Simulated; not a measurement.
# Magnetic state of Cs2MnCl4 from several starts

Wanted: the moments of Cs2MnCl4 and the energy of each order that was tried.

Calculated with an electronic-structure code; PBE with U = 4 eV on Mn d; plane-wave spin-polarised DFT, collinear, PAW, self-consistent single point; PAW set soft_1.

## (1) Starting point

Symmetry: I4/mmm, No. 139, tetragonal system. Conventional cell: a = 5.140 Å, b = 5.140 Å, c = 16.991 Å, α = 90.00°, β = 90.00°, γ = 90.00°. Nearest to Cs lie 9 Cl at 3.54 to 3.64 Å. Mn has 6 Cl at 2.52 to 2.57 Å nearest. Nearest to Cl lie 1 Mn at 2.52 Å and 5 Cs at 3.54 to 3.64 Å. Cl has 2 Mn at 2.57 Å and 4 Cs at 3.54 Å nearest. Farther neighbours and most contacts between anions are not listed.

## (2) Run 1 (ferro +)

The first start has every moment pointing the same way.

input.yaml reads:

```yaml
crystal:
  lattice:
    - [-2.570092195, 2.570092195, 8.49526363]
    - [2.570092195, -2.570092195, 8.49526363]
    - [2.570092195, 2.570092195, -8.49526363]
  atoms:
    - { symbol: Cs, position: [0.35680237, 0.35680237, 0.0] }
    - { symbol: Cs, position: [0.64319763, 0.64319763, 0.0] }
    - { symbol: Mn, position: [0.0, 0.0, 0.0], spin: 4.5 }
    - { symbol: Cl, position: [0.14851581, 0.14851581, 0.0] }
    - { symbol: Cl, position: [0.85148419, 0.85148419, 0.0] }
    - { symbol: Cl, position: [0.5, 0.0, 0.5] }
    - { symbol: Cl, position: [0.0, 0.5, 0.5] }
magnetization:
  spin_polarized: true
kpoints:
  mp_grid: { grid: [6, 6, 6] }
hamiltonian:
  xc: pbe
  hubbard:
    sites: [{ species: Mn, l: d, u_eff: 4.0 }]
    projectors: ortho-atomic
  pseudopotentials: { kind: paw, paw: { folder: soft_1 } }
scf:
  occupations: { method: fermi_dirac, width: 0.05 }
checkpoint:
  write: ground.run
  compress: false
  write_wavefunctions: false
  write_every: 100000
```

Run with:

```sh
$ dft run input.yaml --threads 8 --pin off --max-ram 15360MiB --backend cpu --events-out ev --progress --plain --runs-dir out
```

Numbers of over 12 decimals in the logs are rounded to 6 here.

What it wrote:

```text
basis.fft_grid_basis auto: the FFT boxes are laid along the combinations [[1, 0, 1], [0, 1, 1], [0, 0, 1]] of the cell's own vectors, 5.140, 5.140 and 9.240 Å long. The dense box has 36×36×64 points. Along the cell's own vectors, as sized, it would have 64×64×64, 3.16 times as many. Of the 16 symmetry operations that the crystal satisfies within crystal.symmetry.tolerance (time reversal apart; of a slab, those that k [...]
Engine: dft, aarch64-unknown-linux-gnu
Pseudopotentials: kind: paw
Pseudopotential: Cs, paw, valence charge 9, recommended cutoff 420 eV (normal), soft_1/Cs.paw
Pseudopotential: Mn, paw, valence charge 15, recommended cutoff 420 eV (normal), soft_1/Mn.paw
Pseudopotential: Cl, paw, valence charge 7, recommended cutoff 420 eV (normal), soft_1/Cl.paw
Functional definition: PBE
  parameter kappa = 0.804
  parameter beta = 0.066725
  exchange = pbe_x(kappa = kappa, mu = beta*pi^2/3)
  correlation = pbe_c(beta = beta)
Crystal: 7 atoms, lattice volume = 224.458 Å³
Basis set: ecut = 420 eV, 4413 PW (Γ), FFT grids on a1+a3, a2+a3, a3
Bands: 40, of which v1, the nominal top of the filled ones, is band 31 counted from 1 (30 counted from 0)
Symmetry: 16 space group operations
Space group: I4/mmm (ITA 139), of the structure as read, at distance tolerance 6.1e-5 Å
Magnetic group: BNS 139.531 (UNI 1191), of the structure as read, at distance tolerance 6.1e-5 Å
k-points: 30 of 216
Non-local potential: Cs, projectors of the file, l = 0: 3, l = 1: 2, l = 2: 2, l = 3: 2
Non-local potential: Mn, projectors of the file, l = 0: 3, l = 1: 2, l = 2: 3, l = 3: 1
Non-local potential: Cl, projectors of the file, l = 0: 2, l = 1: 2, l = 2: 1
PAW form: soft (Blöchl's): semilocal exchange-correlation on the pseudo side does not see the compensation charge
PAW one-centre angular grid: Cs, 194 points (default); XC on 64 Gauss nodes
PAW one-centre angular grid: Mn, 590 points (default); XC on 64 Gauss nodes
PAW one-centre angular grid: Cl, 110 points (default); XC on 64 Gauss nodes
Initial density: superposition of atomic densities (chi_scale 0.1, normalization cell, long waves kept (reshape's long-wave potential 0.12 eV rms))
Starting moments: Σ|m| = 4.5 μB on 1 of 7 sites
Initial wavefunctions: pseudopotential atomic-orbital guess
Functional: x = pbe(κ = 0.804, μ = 0.219515), c = pbe(β = 0.066725)
SCF iter   1: F=—  HF=-19572.780440 eV  |F-HF|=—  |Δ(HF+E_count)|=         —  Δρ=4.05e-2 (↑4.05e-2 ↓3.64e-2)  dr2=1.46e1  dr2_m=8.84e-2  M=4.998 μB ∫|m|=4.998 μB  β_m=1.00  ethr=3.10e-3  ⟨swp⟩=9.8  Hψ=11601  notcnv=0
preconditioner: auto → Resta (q_TF=auto, 2.196 Å⁻¹)  ε∞=4.0  [insulator: Δε(μ)=0.334 eV  Ē_g=10.027 eV  σ=0.050 eV  W_gap=0.93  n_scr=32 (ndim 8)  ℏωp=17.3 eV  f_vac=0.030  D(μ)=0.05/eV (n_scr^D=0)  ε∞_Penn≈4.0]
spin=Collinear: Resta preconditioning applied to the charge; magnetization (m = ρ↑ − ρ↓) channel mixes plain (no charge-response kernel on spin).
SCF iter   2: F=—  HF=-19570.230661 eV  |F-HF|=—  |Δ(HF+E_count)|=    2.55e0  Δρ=2.02e-2 (↑2.02e-2 ↓1.08e-2)  dr2=2.17e0  dr2_m=2.84e-1  M=5.000 μB ∫|m|=5.008 μB  β_m=1.00  ethr=3.10e-3  ⟨swp⟩=4.0  Hψ=5627  notcnv=0  defer=162
SCF iter   3: F=—  HF=-19569.652386 eV  |F-HF|=—  |Δ(HF+E_count)|=   5.78e-1  Δρ=6.06e-3 (↑6.06e-3 ↓5.30e-3)  dr2=7.17e-1  dr2_m=4.37e-3  M=5.000 μB ∫|m|=5.012 μB  β_m=1.00  ethr=3.10e-3  ⟨swp⟩=3.5  Hψ=4229  notcnv=0  defer=162
SCF iter   4: F=—  HF=-19569.461438 eV  |F-HF|=—  |Δ(HF+E_count)|=   1.91e-1  Δρ=2.91e-3 (↑2.67e-3 ↓2.91e-3)  dr2=9.91e-2  dr2_m=4.20e-4  M=5.000 μB ∫|m|=5.014 μB  β_m=1.00  ethr=1.18e-3  ⟨swp⟩=3.5  Hψ=4928  notcnv=0  defer=222
SCF iter   5: F=—  HF=-19569.495286 eV  |F-HF|=—  |Δ(HF+E_count)|=   3.38e-2  Δρ=1.18e-3 (↑1.14e-3 ↓1.18e-3)  dr2=1.10e-2  dr2_m=2.96e-5  M=5.000 μB ∫|m|=5.015 μB  β_m=0.30  ethr=1.62e-4  ⟨swp⟩=3.1  Hψ=4602  notcnv=0  defer=241
Mixer restart at iter 5: flushing history
spin-set hold released at iteration 5 (site moments contracting): the magnetisation degrees of freedom join the quasi-Newton model from the next iteration; the mixer history was flushed
SCF iter   6: F=—  HF=-19569.514115 eV  |F-HF|=—  |Δ(HF+E_count)|=   1.88e-2  Δρ=8.86e-4 (↑8.55e-4 ↓8.86e-4)  dr2=6.58e-3  dr2_m=1.74e-5  M=5.000 μB ∫|m|=5.015 μB  β_m=0.64  ethr=1.80e-5  ⟨swp⟩=2.2  Hψ=2757  notcnv=0  defer=240
SCF iter   7: F=—  HF=-19569.535711 eV  |F-HF|=—  |Δ(HF+E_count)|=   2.16e-2  Δρ=4.43e-4 (↑4.43e-4 ↓2.26e-4)  dr2=6.79e-4  dr2_m=4.95e-5  M=5.000 μB ∫|m|=5.015 μB  β_m=0.59  ethr=1.08e-5  ⟨swp⟩=2.0  Hψ=4320  notcnv=0  defer=240
SCF iter   8: F=—  HF=-19569.535922 eV  |F-HF|=—  |Δ(HF+E_count)|=   2.10e-4  Δρ=1.06e-4 (↑1.06e-4 ↓1.04e-4)  dr2=1.40e-4  dr2_m=2.04e-6  M=5.000 μB ∫|m|=5.015 μB  β_m=0.80  ethr=1.11e-6  ⟨swp⟩=2.0  Hψ=4128  notcnv=0  defer=240
SCF iter   9: F=—  HF=-19569.536196 eV  |F-HF|=—  |Δ(HF+E_count)|=   2.74e-4  Δρ=3.40e-5 (↑3.05e-5 ↓3.40e-5)  dr2=1.52e-5  dr2_m=1.10e-7  M=5.000 μB ∫|m|=5.015 μB  β_m=0.80  ethr=2.30e-7  ⟨swp⟩=2.0  Hψ=3584  notcnv=0  defer=240
SCF iter  10: F=—  HF=-19569.536210 eV  |F-HF|=—  |Δ(HF+E_count)|=   1.43e-5  Δρ=1.29e-5 (↑1.29e-5 ↓9.66e-6)  dr2=1.83e-6  dr2_m=3.50e-8  M=5.000 μB ∫|m|=5.015 μB  β_m=0.90  ethr=2.48e-8  ⟨swp⟩=2.0  Hψ=3611  notcnv=0  defer=240
SCF iter  11: F=—  HF=-19569.536214 eV  |F-HF|=—  |Δ(HF+E_count)|=   3.78e-6  Δρ=2.96e-6 (↑2.74e-6 ↓2.96e-6)  dr2=1.44e-7  dr2_m=8.29e-10  M=5.000 μB ∫|m|=5.015 μB  β_m=0.95  ethr=3.00e-9  ⟨swp⟩=2.0  Hψ=3392  notcnv=0  defer=240
iter 12 met the thresholds in force, and the SCF goes on: an eigenvalue changes by 0.17 meV, over its tolerance of 0.06 meV (output.eigenvalues, Limitations)
SCF iter  12: F=-19569.536214 eV  HF=-19569.536214 eV  |F-HF|=1.18e-8  |Δ(HF+E_count)|=   2.61e-7  Δρ=1.06e-6 (↑1.06e-6 ↓8.42e-7)  dr2=1.33e-8  dr2_m=1.33e-10  M=5.000 μB ∫|m|=5.015 μB  β_m=0.98  ethr=1.64e-10  ⟨swp⟩=2.8  Hψ=4556  notcnv=0
SCF iter  13: F=-19569.536214 eV  HF=-19569.536214 eV  |F-HF|=5.57e-10  |Δ(HF+E_count)|=   1.63e-8  Δρ=3.23e-7 (↑3.23e-7 ↓2.99e-7)  dr2=1.10e-9  dr2_m=3.49e-12  M=5.000 μB ∫|m|=5.015 μB  ethr=2.18e-11  ⟨swp⟩=1.0  Hψ=6074  notcnv=0
SCF 1 converged in 13 iterations: F = -19569.536214 eV  dr2 = 1.10e-9
  greatest PAW one-centre occupation: 1.000 electrons in one spin orbital (limit 2), on the Mn atom at site 2 (counted from 0), in its partial waves of l = 1
SCF converged after 13 iterations
an eigenvalue changed by more than its tolerance at an iteration that met the thresholds in force, so the SCF went on 1 time: the last check found none over its tolerance
Magnetization: 5.0000 μB (33.0000 up, 28.0000 down)
Absolute magnetization: 5.0148 μB (∫|ρ↑−ρ↓|, with the PAW one-centre terms)
Spin contamination: 0.0088 ħ² per cell (⟨S²⟩ above its minimum at these occupations)
Per-site moments (μB) at R_I (Å): [(0.00114336, 1.459796), (0.00114336, 1.459796), (4.490456, 1.040887), (0.019397, 1.040887), (0.019397, 1.040887), (0.037448, 1.060163), (0.037448, 1.060163)]
Free energy (F): -19569.536214 eV
Harris-Foulkes:  -19569.536214 eV  (|F-HF|=5.57e-10)
Internal energy: -19569.536214 eV  (E = F + TS)
E sigma→0 (E₀):  -19569.536214 eV
Fermi energy:    5.270882 eV
--- Per-component energies (eV) ---
  E_band       = -568.313761
  E_kinetic    = 1213.155451
  E_local      = -5648.149008  (includes V_loc(G=0)·N_el)
  E_nonlocal   = 639.286822
  E_hartree    = 2250.829975
  E_xc         = -898.086836
  E_vxc        = -880.482924  (∫ρ·V_xc dr)
  E_hubbard    = 0.483157  (on-site DFT+U / exact-exchange correction)
  E_vhub       = -9.484236  (the Hubbard potential's part of the band-sum identity)
  E_paw        = -14090.850446  (= ΣΔE_a)
  E_vpaw       = -384.299452  (= ΣTr[D̂ρ^β])
  E_aug_tail   = 0.000530  (compensation charges beyond the density's cutoff)
  E_ewald      = -3036.205859
  E_smearing   = -0.000000  (= −TS)
  E_closure    = 0.000000  (closes the sum)
  Σ components = -19569.536214   (vs F -19569.536214, Δ=0.00e0)
Occupation matrices written to <dir>
```

The job ended after 6.7 s (8 threads of Arm Neoverse V2, shared host; peak memory 1.1 GiB).

Site moment by atom:

```csv
atom,site moment (μB)
Cs1,0.00
Cs2,0.00
Mn3,4.49
Cl4,0.02
Cl5,0.02
Cl6,0.04
Cl7,0.04
```

The run ends ferromagnetic, with moments up to 4.49 μB.

## (3) Run 2 (antiferro q=(0,0,1/2) +−)

Wavevectors q are in fractions of the reciprocal vectors of the first cell as typed.

Opposed moments come next; the k mesh has the same density, so that energies compare.

To compare like with like, the orbital state of the lowest run so far is carried over.

This order needs a doubled cell of 14 atoms.

input.yaml reads:

```yaml
crystal:
  lattice:
    - [-2.570092195, 2.570092195, 8.49526363]
    - [2.570092195, -2.570092195, 8.49526363]
    - [5.14018439, 5.14018439, -16.99052726]
  atoms:
    - { symbol: Cs, position: [0.35680237, 0.35680237, 0.0] }
    - { symbol: Cs, position: [0.35680237, 0.35680237, 0.5] }
    - { symbol: Cs, position: [0.64319763, 0.64319763, 0.0] }
    - { symbol: Cs, position: [0.64319763, 0.64319763, 0.5] }
    - { symbol: Mn, position: [0.0, 0.0, 0.0], spin: 4.5 }
    - { symbol: Mn, position: [0.0, 0.0, 0.5], spin: -4.5 }
    - { symbol: Cl, position: [0.14851581, 0.14851581, 0.0] }
    - { symbol: Cl, position: [0.14851581, 0.14851581, 0.5] }
    - { symbol: Cl, position: [0.85148419, 0.85148419, 0.0] }
    - { symbol: Cl, position: [0.85148419, 0.85148419, 0.5] }
    - { symbol: Cl, position: [0.5, 0.0, 0.25] }
    - { symbol: Cl, position: [0.5, 0.0, 0.75] }
    - { symbol: Cl, position: [0.0, 0.5, 0.25] }
    - { symbol: Cl, position: [0.0, 0.5, 0.75] }
magnetization:
  spin_polarized: true
kpoints:
  mp_grid: { grid: [6, 6, 3] }
hamiltonian:
  xc: pbe
  hubbard:
    occupation_matrices:
      a2_more:
        matrix:
          - [0.9941, 0.0, 0.0, 0.0, 0.0]
          - [0.0, 0.998, 0.0, 0.0, 0.0]
          - [0.0, 0.0, 0.998, 0.0, 0.0]
          - [0.0, 0.0, 0.0, 0.9938, 0.0]
          - [0.0, 0.0, 0.0, 0.0, 0.998]
      a2_less:
        matrix:
          - [0.095, 0.0, 0.0, 0.0, 0.0]
          - [0.0, 0.0249, 0.0, 0.0, 0.0]
          - [0.0, 0.0, 0.0249, 0.0, 0.0]
          - [0.0, 0.0, 0.0, 0.0748, 0.0]
          - [0.0, 0.0, 0.0, 0.0, 0.022]
    sites:
      - { site: 4, l: d, u_eff: 4.0, starting_ns: [{ spin: up, occupation_matrix: a2_more }, { spin: down, occupation_matrix: a2_less }] }
      - { site: 5, l: d, u_eff: 4.0, starting_ns: [{ spin: up, occupation_matrix: a2_less }, { spin: down, occupation_matrix: a2_more }] }
    projectors: ortho-atomic
  pseudopotentials: { kind: paw, paw: { folder: soft_1 } }
scf:
  occupations: { method: fermi_dirac, width: 0.05 }
  lower_state_search: "off"
checkpoint:
  write: ground.run
  compress: false
  write_wavefunctions: false
  write_every: 100000
```

What it wrote:

```text
[...]
Crystal: 14 atoms, lattice volume = 448.915 Å³
Basis set: ecut = 420 eV, 8777 PW (Γ), FFT grids on a1+a2+a3, a2, −a1+a2
Bands: 80, of which v1, the nominal top of the filled ones, is band 61 counted from 1 (60 counted from 0)
Symmetry: 8 space group operations
[...]
k-points: 26 of 108
[...]
Starting moments: Σ|m| = 9 μB on 2 of 14 sites
Starting magnetic order: antiferromagnet; a translation exchanges its spin sublattices: spin-degenerate at every k-point
[...]
SCF iter   1: F=—  HF=-39145.926628 eV  |F-HF|=—  |Δ(HF+E_count)|=         —  Δρ=4.01e-2 (↑4.01e-2 ↓4.01e-2)  dr2=3.22e1  dr2_m=1.06e-1  M=0.000 μB ∫|m|=8.856 μB  β_m=1.00  ethr=3.10e-3  ⟨swp⟩=8.3  Hψ=9206  notcnv=0  defer=84
[...]
SCF iter  12: F=-39139.112253 eV  HF=-39139.112253 eV  |F-HF|=3.14e-8  |Δ(HF+E_count)|=   9.18e-7  Δρ=1.05e-6 (↑1.05e-6 ↓1.05e-6)  dr2=3.02e-8  dr2_m=1.16e-10  M=0.000 μB ∫|m|=9.796 μB  ethr=8.20e-11  ⟨swp⟩=3.0  Hψ=4830  notcnv=0
SCF 1 converged in 12 iterations: F = -39139.112253 eV  dr2 = 3.02e-8
[...]
SCF converged after 12 iterations
Magnetization: 0.0000 μB (61.0000 up, 61.0000 down)
Absolute magnetization: 9.7993 μB (∫|ρ↑−ρ↓|, with the PAW one-centre terms)
[...]
Per-site moments (μB) at R_I (Å): [(0.000638124, 1.459796), (-0.000638124, 1.459796), (0.000638124, 1.459796), (-0.000638124, 1.459796), (4.463379, 1.040887), (-4.463379, 1.040887), (0.015213, 1.040887), (-0.015213, 1.040887), (0.015213, 1.040887), (-0.015213, 1.040887), (-1.12529827016354e-16, 1.060163), (1.0963498978921311e-16, 1.060163), (3.7776802430857583e-16, 1.060163), (-3.8572317860396543e-16, 1.060163)]
Free energy (F): -39139.112253 eV
[...]
Internal energy: -39139.112253 eV  (E = F + TS)
E sigma→0 (E₀):  -39139.112253 eV
Fermi energy:    5.112867 eV
[...]
--- Specified on-site occupations, and those of the state reported ---
  electrons in the specified blocks: 10.4470 specified, 10.4762 found
  site 4 (l=d) ↓: largest change of an orbital's occupation 0.0102; electrons 0.2416 specified, 0.2560 found; spectral distance 0.0108
  site 5 (l=d) ↑: largest change of an orbital's occupation 0.0102; electrons 0.2416 specified, 0.2560 found; spectral distance 0.0108
[...]
Occupation matrices written to <dir>
```

The job ended after 12 s (8 threads; peak memory 2.7 GiB).

Site moment by atom:

```csv
atom,site moment (μB)
Cs1,0.00
Cs2,0.00
Cs3,0.00
Cs4,0.00
Mn5,4.46
Mn6,-4.46
Cl7,0.02
Cl8,-0.02
Cl9,0.02
Cl10,-0.02
Cl11,0.00
Cl12,0.00
Cl13,0.00
Cl14,0.00
```

The run ends antiferromagnetic, with moments up to 4.46 μB, 2.84 meV an atom below the first run in free energy.

(Continued in part 2 of 2.)

[Logs and program files are shortened in this print: banners, set-up blocks, solver, clock and traceback lines can be left out without a mark of their own.]

[Logs are printed without paths, hosts, clocks, repeated set-up lines and the standing remarks that a program may print on its own settings, such as how far it seeks lower states.]

[Hosts, paths, dates, database ids (printed as entryN), source tags and the programs' standing remarks are cut or masked in the printed files.]

[Where a cell is said to come from a database of computed structures, the database is the Materials Project.]
